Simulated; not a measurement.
# Charge state −1 of V_F in CsHgF3 (Pm-3m)

Wanted: the geometry of V_F at charge −1 in CsHgF3 (Pm-3m), and the states that it brings. We take a cell of 40 host atoms with 1 F taken out.

Method: plane-wave PAW DFT, PBEsol and LDA; relaxation and single points of a defect supercell at fixed charge in a uniform background.

This is a report of a sequence of runs, with most program output left out.

### 1. Starting point

The cell holds 39 atoms: 8 Cs, 8 Hg and 23 F. Its edges and angles: a = 9.143 Å, b = 9.143 Å, c = 9.143 Å, α = 90.0°, β = 90.0°, γ = 90.0°. It derives from CsHgF3 (space group Pm-3m). Nearest the centre at fractional (0.250, 0.500, 0.250): Hg2 at 2.29 Å, Hg12 at 2.29 Å, F13 at 3.23 Å, F3 at 3.23 Å, F9 at 3.23 Å, Cs11 at 3.23 Å, F4 at 3.23 Å, Cs15 at 3.23 Å. The cell carries charge −1.

Structure file:

```xyz
39
Lattice="9.1429 0.0000 0.0000 0.0000 9.1429 0.0000 0.0000 0.0000 9.1429" Properties=species:S:1:pos:R:3 pbc="T T T"
Cs    0.0000    0.0000    0.0000
Hg    2.2857    2.2857    2.2857
F     0.0000    2.2857    2.2857
F     2.2857    2.2857    0.0000
F     2.2857    0.0000    2.2857
Cs    0.0000    0.0000    4.5715
Hg    2.2857    2.2857    6.8572
F     0.0000    2.2857    6.8572
F     2.2857    2.2857    4.5715
F     2.2857    0.0000    6.8572
Cs    0.0000    4.5715    0.0000
Hg    2.2857    6.8572    2.2857
F     0.0000    6.8572    2.2857
F     2.2857    6.8572    0.0000
Cs    0.0000    4.5715    4.5715
Hg    2.2857    6.8572    6.8572
F     0.0000    6.8572    6.8572
F     2.2857    6.8572    4.5715
F     2.2857    4.5715    6.8572
Cs    4.5715    0.0000    0.0000
Hg    6.8572    2.2857    2.2857
F     4.5715    2.2857    2.2857
F     6.8572    2.2857    0.0000
F     6.8572    0.0000    2.2857
Cs    4.5715    0.0000    4.5715
Hg    6.8572    2.2857    6.8572
F     4.5715    2.2857    6.8572
F     6.8572    2.2857    4.5715
F     6.8572    0.0000    6.8572
Cs    4.5715    4.5715    0.0000
Hg    6.8572    6.8572    2.2857
F     4.5715    6.8572    2.2857
F     6.8572    6.8572    0.0000
F     6.8572    4.5715    2.2857
Cs    4.5715    4.5715    4.5715
Hg    6.8572    6.8572    6.8572
F     4.5715    6.8572    6.8572
F     6.8572    6.8572    4.5715
F     6.8572    4.5715    6.8572
```

The host's dielectric constants go in as inputs: 3.33 for the electrons alone, 15.26 with the ions, computed on the host (DFPT, PBEsol).

The cell's shortest repeat is 9.1 Å.

### 2. Relaxation, PBEsol

The atoms start from small random displacements, which break the site symmetry. Forces are taken at the zone centre alone. The cell holds 1 electron more than the neutral one, with a uniform background that keeps it neutral on the whole.

Input file qm1.relax/input.yaml:

```yaml
crystal:
  lattice:
    - [4.57145785, 0.0, 0.0]
    - [0.0, 4.57145785, 0.0]
    - [0.0, 0.0, 4.57145785]
  atoms:
    - { symbol: Cs, position: [0.0, 0.0, 0.0] }
    - { symbol: Hg, position: [0.5, 0.5, 0.5] }
    - { symbol: F, position: [0.0, 0.5, 0.5] }
    - { symbol: F, position: [0.5, 0.5, 0.0] }
    - { symbol: F, position: [0.5, 0.0, 0.5] }
  supercell: [2, 2, 2]
  defects: [{ vacancy: 14 }]
total_charge: -1
basis:
  ecutwfc: 420
  xc_grid: 2
hamiltonian:
  xc: pbesol
kpoints:
  mp_grid: { grid: [1, 1, 1] }
scf:
  occupations: { method: fixed }
  max_iter: 80
output:
  forces: true
  charged_corrections: { epsilon: 3.33, static_epsilon: 15.26 }
relax:
  f_tol: 0.02
  max_steps: 80
  random_displacement: { seed: 1327 }
checkpoint:
  write: "../qm1.relax.run"
  compress: false
  write_wavefunctions: true
  write_every: 100000
```

The run is started by

```bash
dft run input.yaml --threads 4 --pin off --max-ram 6594MiB --backend cpu --events-out ev --progress --plain --runs-dir out
```

The job ended after 15 s (4 threads of Arm Neoverse V2, shared host; peak memory 0.91 GiB; 57 s of CPU time).

Relaxation path:

```
step  energy less that of the first step (eV)  largest force component (eV/Å)
   1                                   0.0000                          0.8089
   2                                  -0.4126                          0.4057
   3                                  -0.5078                          0.0375
   4                                  -0.5109                          0.0044
```

The atoms that moved most (Å, from the sites as typed, ahead of the random displacement, the mean shift of all atoms taken out):

```
atom      dx      dy      dz  length
 F18  -0.007  -0.170  -0.036   0.174
 F22  -0.033   0.170  -0.001   0.173
 F32  -0.035  -0.169   0.004   0.173
 F14   0.006  -0.162   0.034   0.166
  F9   0.004   0.162  -0.033   0.165
  F3   0.036   0.159   0.004   0.163
  F4  -0.003   0.158   0.035   0.162
 F13   0.035  -0.154  -0.007   0.158
```

Final coordinates:

```xyz
39
Lattice="9.1429 0.0000 0.0000 0.0000 9.1429 0.0000 0.0000 0.0000 9.1429" Properties=species:S:1:pos:R:3 pbc="T T T"
Cs    0.0131   -0.0042   -0.0048
Hg    2.3025    2.3553    2.2838
F     0.0509    2.4400    2.2868
F     2.2984    2.4387    0.0323
F     2.3087   -0.0053    2.2840
Cs    0.0118   -0.0049    4.5705
Hg    2.3004    2.2870    6.8553
F     0.0203    2.2473    6.8525
F     2.3052    2.4425    4.5353
F     2.3054   -0.0076    6.8484
Cs   -0.0682    4.5684   -0.0873
Hg    2.3012    6.7789    2.2822
F     0.0499    6.6986    2.2761
F     2.3067    6.6902    0.0311
Cs   -0.0686    4.5649    4.6512
Hg    2.2996    6.8426    6.8532
F     0.0196    6.8866    6.8581
F     2.2941    6.6822    4.5326
F     2.2922    4.5655    6.8585
Cs    4.5875   -0.0077   -0.0067
Hg    6.8734    2.2907    2.2832
F     4.5539    2.4506    2.2816
F     6.8780    2.2547    0.0029
F     6.8645   -0.0035    2.2838
Cs    4.5894   -0.0036    4.5719
Hg    6.8721    2.2670    6.8549
F     4.5808    2.2584    6.8593
F     6.8712    2.2558    4.5637
F     6.8632   -0.0038    6.8531
Cs    4.6719    4.5655   -0.0853
Hg    6.8720    6.8466    2.2818
F     4.5520    6.6834    2.2873
F     6.8686    6.8829    0.0012
F     6.8806    4.5693    2.2811
Cs    4.6699    4.5659    4.6531
Hg    6.8713    6.8685    6.8532
F     4.5799    6.8720    6.8501
F     6.8764    6.8796    4.5623
F     6.8775    4.5680    6.8547
```

The largest force component ends at 0.0044 eV/Å, within the tolerance of 0.02 eV/Å. The energy fell by 0.51 eV, counted from the randomly displaced start.

The atoms nearest to the centre after the run:

```
atom  distance (Å)
Hg12         2.207
 Hg2         2.216
 F18         3.083
 F13         3.086
  F3         3.088
 F14         3.094
  F9         3.097
 F32         3.098
  F4         3.103
 F22         3.105
```

### 3. Single point on the relaxed structure

The relaxed structure is kept and the sampling changed to a 2×2×2 shifted mesh. This run also reports how far each state near the gap is spread.

The sampling is now a 2×2×2 shifted mesh.

Input file qm1.point/input.yaml:

```yaml
crystal:
  checkpoint: "../qm1.relax.run"
  host: checkpoint
total_charge: -1
basis:
  ecutwfc: 420
  xc_grid: 2
hamiltonian:
  xc: pbesol
kpoints:
  mp_grid: { grid: [2, 2, 2], shift: [0.5, 0.5, 0.5] }
scf:
  occupations: { method: fermi_dirac, width: 0.01 }
  max_iter: 80
output:
  forces: true
  eigenvalues: true
  charged_corrections:
    epsilon: 3.33
    static_epsilon: 15.26
    defect_position: [0.25, 0.5, 0.25]
  eigenstates: { localisation: true }
  populations: true
  band_densities: [{ bands: [v1, v1] }, { bands: [c1, c1] }]
  write_density: true
  write_potential: true
  volumetric_format: npy
checkpoint:
  read: "../qm1.relax.run"
  write: "../qm1.point.run"
  compress: false
  write_wavefunctions: false
  write_every: 100000
```

Wall time 53 s (4 threads); peak memory 3.3 GiB.

Under PBEsol at a 2×2×2 shifted mesh the largest force component on this structure is 0.08 eV/Å.

States next to the filling edge at the first k-point, on the run's own zero (eigenstates.tsv). The participation number counts the atoms that a state is spread over, of 39; bands count from 0.

```
spin  band  energy (eV)  occupation  participation  largest share on  share
both   191        4.567        2.00           15.8                F5   0.16
both   192        5.217        2.00           19.0              Hg12   0.09
both   193        5.242        2.00           23.6               Hg2   0.06
both   194        5.272        2.00           13.8              Hg36   0.12
both   195        5.294        2.00           18.7              Hg16   0.07
both   196        6.789        2.00           23.3               Hg2   0.09
both   197        8.011        0.00           15.6               Hg2   0.15
both   198        8.258        0.00           18.2              Hg12   0.12
both   199        8.451        0.00           17.6               Hg7   0.10
both   200        9.009        0.00           20.5              Hg36   0.11
both   201        9.215        0.00           25.1              Hg26   0.08
```

Under PBEsol at the first k-point of a 2×2×2 shifted mesh, the highest filled state is spread over 23 of 39 atoms, and the lowest empty one, 1.22 eV above it, is spread over 16 of 39 atoms.

Löwdin populations of the atoms near the centre, and their excess over far atoms of the same element, which can also hold differences between inequivalent host sites (the log counts sites from 0):

```
atom  distance from the centre (Å)  electrons  excess
Hg12                          2.21     18.767   0.098
 Hg2                          2.22     18.769   0.100
 F18                          3.08      7.676  -0.008
 F13                          3.09      7.676  -0.008
  F3                          3.09      7.676  -0.008
 F14                          3.09      7.676  -0.008
  F9                          3.10      7.676  -0.008
 F32                          3.10      7.676  -0.008
```

Smooth density of the highest filled band in the bc plane at fractional x = 0.250, through the centre, with atoms of Hg and F within 0.45 Å of it.

Values in units of 1e-2 Å⁻³, 13 rows by 16 columns, each cell a mean:
```
0.0 0.1 0.1 0.4 1.4 0.2 0.1 0.0 0.0 0.1 0.1 1.1 0.8 0.1 0.1 0.0
0.0 0.2 0.6 0.8 0.8 0.7 0.2 0.0 0.0 0.1 0.5 0.8 0.8 0.7 0.3 0.1
1.2 0.4 1.1 1.1 1.8 0.9 0.5 0.9 1.2 0.3 1.0 1.1 1.7 1.0 0.5 0.9
2.1 0.5 1.1 1.6 3.0 0.9 0.6 1.4 1.9 0.4 1.0 1.6 2.9 0.9 0.6 1.6
0.0 0.2 0.7 0.9 0.7 0.8 0.3 0.0 0.0 0.2 0.7 0.8 0.8 0.9 0.3 0.1
0.0 0.1 0.2 0.4 1.0 0.3 0.1 0.0 0.0 0.1 0.2 0.8 0.7 0.2 0.1 0.0
0.0 0.0 0.0 0.8 4.3 0.5 0.0 0.1 0.1 0.1 0.1 3.3 2.1 0.0 0.0 0.0
0.0 0.1 0.1 0.4 0.9 0.4 0.3 0.3 0.3 0.3 0.3 0.8 0.6 0.2 0.1 0.0
0.1 0.1 0.5 1.0 1.4 1.3 1.1 0.7 0.7 1.0 1.3 1.3 1.2 0.7 0.2 0.1
1.5 0.2 0.2 1.8 6.5 1.0 1.5 1.1 0.9 1.4 0.9 4.7 4.0 0.2 0.2 1.1
0.2 0.1 0.5 0.9 1.6 1.2 1.3 0.8 0.8 1.1 1.3 1.4 1.3 0.6 0.2 0.2
0.0 0.1 0.2 0.5 0.7 0.6 0.4 0.4 0.3 0.4 0.5 0.7 0.6 0.3 0.1 0.0
0.0 0.0 0.0 0.8 4.2 0.5 0.1 0.1 0.1 0.1 0.1 3.3 2.1 0.0 0.0 0.0
```
Columns run along b (9.1 Å), rows up along c (9.1 Å). Atoms in or near the plane, at fractional coordinates: Hg at (0.26, 0.25), F at (0.27, 0.00), F at (0.00, 0.25), Hg at (0.25, 0.75), F at (0.27, 0.50), F at (0.00, 0.75), Hg at (0.74, 0.25), F at (0.73, 0.00), Hg at (0.75, 0.75), F at (0.73, 0.50), F at (0.50, 0.75).

Smooth density of the lowest empty band in the bc plane at fractional x = 0.250, through the centre, with atoms of Hg and F within 0.45 Å of it.

Values in Å⁻³, 13 rows by 16 columns, each cell a mean:
```
0.00 0.00 0.00 0.01 0.02 0.00 0.00 0.00 0.00 0.00 0.00 0.02 0.02 0.00 0.00 0.00
0.00 0.00 0.00 0.01 0.01 0.00 0.00 0.00 0.00 0.00 0.00 0.01 0.01 0.00 0.00 0.00
0.02 0.00 0.01 0.01 0.02 0.01 0.00 0.03 0.03 0.01 0.01 0.01 0.02 0.01 0.00 0.02
0.04 0.01 0.01 0.01 0.02 0.01 0.00 0.05 0.05 0.01 0.01 0.01 0.02 0.01 0.00 0.04
0.00 0.00 0.00 0.01 0.00 0.00 0.00 0.00 0.00 0.00 0.00 0.00 0.00 0.01 0.00 0.00
0.00 0.00 0.00 0.01 0.02 0.00 0.00 0.00 0.00 0.00 0.00 0.01 0.01 0.00 0.00 0.00
0.00 0.00 0.00 0.01 0.08 0.01 0.00 0.00 0.00 0.00 0.00 0.06 0.03 0.00 0.00 0.00
0.00 0.00 0.00 0.00 0.02 0.01 0.01 0.00 0.00 0.00 0.00 0.01 0.01 0.00 0.00 0.00
0.00 0.00 0.01 0.02 0.02 0.03 0.02 0.01 0.01 0.02 0.03 0.02 0.02 0.01 0.00 0.00
0.09 0.02 0.00 0.02 0.11 0.02 0.03 0.02 0.02 0.03 0.02 0.08 0.06 0.00 0.01 0.08
0.01 0.00 0.01 0.01 0.03 0.03 0.03 0.01 0.01 0.02 0.03 0.02 0.02 0.01 0.00 0.01
0.00 0.00 0.00 0.01 0.01 0.01 0.01 0.01 0.01 0.01 0.01 0.01 0.01 0.00 0.00 0.00
0.00 0.00 0.00 0.01 0.08 0.01 0.00 0.00 0.00 0.00 0.00 0.07 0.04 0.00 0.00 0.00
```
Columns run along b (9.1 Å), rows up along c (9.1 Å). Atoms in or near the plane, at fractional coordinates: Hg at (0.26, 0.25), F at (0.27, 0.00), F at (0.00, 0.25), Hg at (0.25, 0.75), F at (0.27, 0.50), F at (0.00, 0.75), Hg at (0.74, 0.25), F at (0.73, 0.00), Hg at (0.75, 0.75), F at (0.73, 0.50), F at (0.50, 0.75).

Valence density in the bc plane at fractional x = 0.250, through the centre, with atoms of Hg and F within 0.45 Å of it. It is the smooth field of the valence electrons, not physical close to the nuclei.

Ten even steps from '_' (0 e/Å³) to '@' (15 e/Å³), each cell a mean:
```
____________--==..__________________--==::__________
____________________________________________________
____________________________________________________
____________....______________________....__________
::..______--++==::______::::..______--++==..______..
##::____..++@@%%--____..++##::____..**@@%%--____..++
++::____..==####--______--++::____..++%%**::______--
..________..::::..________..________..--::..________
____________________________________________________
____________________________________________________
____________..::____________________..::..__________
__________..++##::________________..++##--__________
__________..==++::__________________==++::__________
______________..______________________..____________
____________________________________________________
____________....______________________..____________
::..______::++++::________________..--++==..______::
##::____..==@@@@==..______________::**@@##::____..++
++::______--####--________________..++%%**::______--
..________..::::..__________________::--::__________
____________________________________________________
____________________________________________________
____________::::..__________________::::..__________
__________..++##--________________..++##--__________
```
Columns run along b (9.1 Å), rows up along c (9.1 Å). Atoms in or near the plane, at fractional coordinates: Hg at (0.26, 0.25), F at (0.27, 0.00), F at (0.00, 0.25), Hg at (0.25, 0.75), F at (0.27, 0.50), F at (0.00, 0.75), Hg at (0.74, 0.25), F at (0.73, 0.00), Hg at (0.75, 0.75), F at (0.73, 0.50), F at (0.50, 0.75).

### 4. Single point, LDA

LDA on the same structure is run to see how far the result rests on the functional, though not on the errors that semilocal functionals share; the sampling changes too, to the zone centre alone, so differences hold both changes. This run also reports how far each state near the gap is spread.

The sampling is now the zone centre alone.

qm1.lda/input.yaml, as its differences from qm1.point/input.yaml of step 3:

```diff
@@ -8,5 +8,5 @@
 hamiltonian:
-  xc: pbesol
+  xc: lda
 kpoints:
-  mp_grid: { grid: [2, 2, 2], shift: [0.5, 0.5, 0.5] }
+  mp_grid: { grid: [1, 1, 1] }
 scf:
@@ -27,5 +27,5 @@
   volumetric_format: npy
+  elf: true
 checkpoint:
-  read: "../qm1.relax.run"
-  write: "../qm1.point.run"
+  write: "../qm1.lda.run"
   compress: false
```

The job ended after 6.7 s (4 threads; peak memory 0.82 GiB; 24 s of CPU time).

Under LDA at the zone centre alone the largest force component on this structure is 0.16 eV/Å, so it isn't at rest in these settings.

Under LDA at the zone centre alone, the highest filled state is spread over 21 of 39 atoms, and the lowest empty one, 2.31 eV above it, is spread over 16 of 39 atoms.

Smooth density of the highest filled band in the bc plane at fractional x = 0.250, through the centre, with atoms of Hg and F within 0.45 Å of it.

Ten steps, logarithmic in the rise over the least value, from '_' (0.01 × 1e-2 Å⁻³) to '@' (8.11 × 1e-2 Å⁻³), each cell a mean:
```
__......____..________..........________..__......__
__....::::::::::::::......__....::::::::::::::::....
__..::--==++++++====--..____..::--==++++++++==--..__
____::==++++==++++++--..______::==++++==++**++==..__
==..--++**--**++++**==..--==::::++**--**++++**==..--
##==::++++**@@@@--**==..++**==::++++**@@%%==**==..++
**--::++**==%%##==**==..++**--::++**++%%##==**==..++
::__--++**==----++++==....::__::++**==----++++==....
__..::==++++++++++==--..______::==++++++++++==--..__
__..::----======----::..____..::::--========--::....
__..........______..................____............
__________::++++--____........____..==++==__________
__________--####==____..........__::**%%++__________
____........::--....::::::::::::::..::--........____
____..::--============----------============--::..__
____..--==++******++++==========++********++==::____
--....--==--++**==++++++======++++++==**==----::__::
++::..::::++@@@@**==++++++==++++++--%%@@%%::--::__==
==::..----==%%%%==++++++====++++++--##%%**::--::__--
..__..--==++++++++**++++======++++**++++++++==::____
____..--==++****++++====------==++++****++++--::..__
____....::::::::::------::::::------::::::::::....__
__________..++**--__....::::::......++**==____..____
__________--####==____..........__::**##++..________
```
Columns run along b (9.1 Å), rows up along c (9.1 Å). Atoms in or near the plane, at fractional coordinates: Hg at (0.26, 0.25), F at (0.27, 0.00), F at (0.00, 0.25), Hg at (0.25, 0.75), F at (0.27, 0.50), F at (0.00, 0.75), Hg at (0.74, 0.25), F at (0.73, 0.00), Hg at (0.75, 0.75), F at (0.73, 0.50), F at (0.50, 0.75).

From the caveats of place-levels on the PBEsol run of this state at a 2×2×2 shifted mesh, each cut to its opening words:

- charge −1: how wide its charge is, is not read beside other atoms or cores, and a band state would take no correction
- charge −1: a band-filling correction moves a carrier to the host's band edge, which changes its energy by -1.480 eV
- charge −1: its displacements don't fall off away from the defect: farther atoms stand 0.015 Å off the host's places

### 5. What came out

```yaml
charge: −1
total_moment: none, the run has no spin polarisation
energy_gained_in_the_first_finished_relaxation_of_this_state_as_set_up: 0.51 eV, from the randomly displaced start
largest_displacement_from_the_ideal_sites_pbesol: 0.17 Å
atoms_nearest_to_the_centre_pbesol: Hg 2.21, Hg 2.22, F 3.08, F 3.09, F 3.09, F 3.09, F 3.10, F 3.10, F 3.10, F 3.11 Å
highest_filled_state_at_the_first_k_point_pbesol_2x2x2_shifted_mesh: spread over 23 of 39 atoms
lowest_empty_state_at_the_first_k_point_pbesol_2x2x2_shifted_mesh: 1.22 eV above it, spread over 16 of 39 atoms
highest_filled_state_at_the_first_k_point_lda_zone_centre_alone: spread over 21 of 39 atoms
lowest_empty_state_at_the_first_k_point_lda_zone_centre_alone: 2.31 eV above it, spread over 16 of 39 atoms
```

**Reading.** At charge −1 the cell relaxes by 0.51 eV from its start (a figure that depends in part on that start) in its first finished relaxation; after the last one (PBEsol) atoms stand up to 0.17 Å from the ideal sites; at the first k-point (PBEsol, 2×2×2 shifted mesh) the highest filled state is spread over 23 of 39 atoms and the lowest empty one lies 1.22 eV above it. place-levels (PBEsol) holds charge −1 at 0 μB, and puts (0/−1) at 0.53 eV (with band filling) (no change of the lowest state) above the valence top, with a gap of 0.53 eV. The energy fell by 0.511 eV from the randomly displaced start; against the sites as typed, F18 ends farthest off, by 0.17 Å, once the mean shift is taken out. Under PBEsol at a 2×2×2 shifted mesh, the place-levels run that reads this state adds a band-filling term of -1.48 eV, which it does where it finds carriers beyond a band edge of the host. Limits (PBEsol results): PBEsol makes the gap too small and tends to spread out bound carriers; spin–orbit coupling, which can matter with heavy atoms, is left out.

[Logs are printed without paths, hosts, clocks, repeated set-up lines and the standing remarks that a program may print on its own settings, such as how far it seeks lower states.]

[Hosts, paths, dates, database ids (printed as entryN), source tags and the programs' standing remarks are cut or masked in the printed files.]

[A defect's name tells the site on which it was built; relaxed atoms can leave that site.]

[For some hosts the program warned that the k-mesh of the response run may be too coarse for force constants and the static dielectric constant; such warnings are not shown here.]
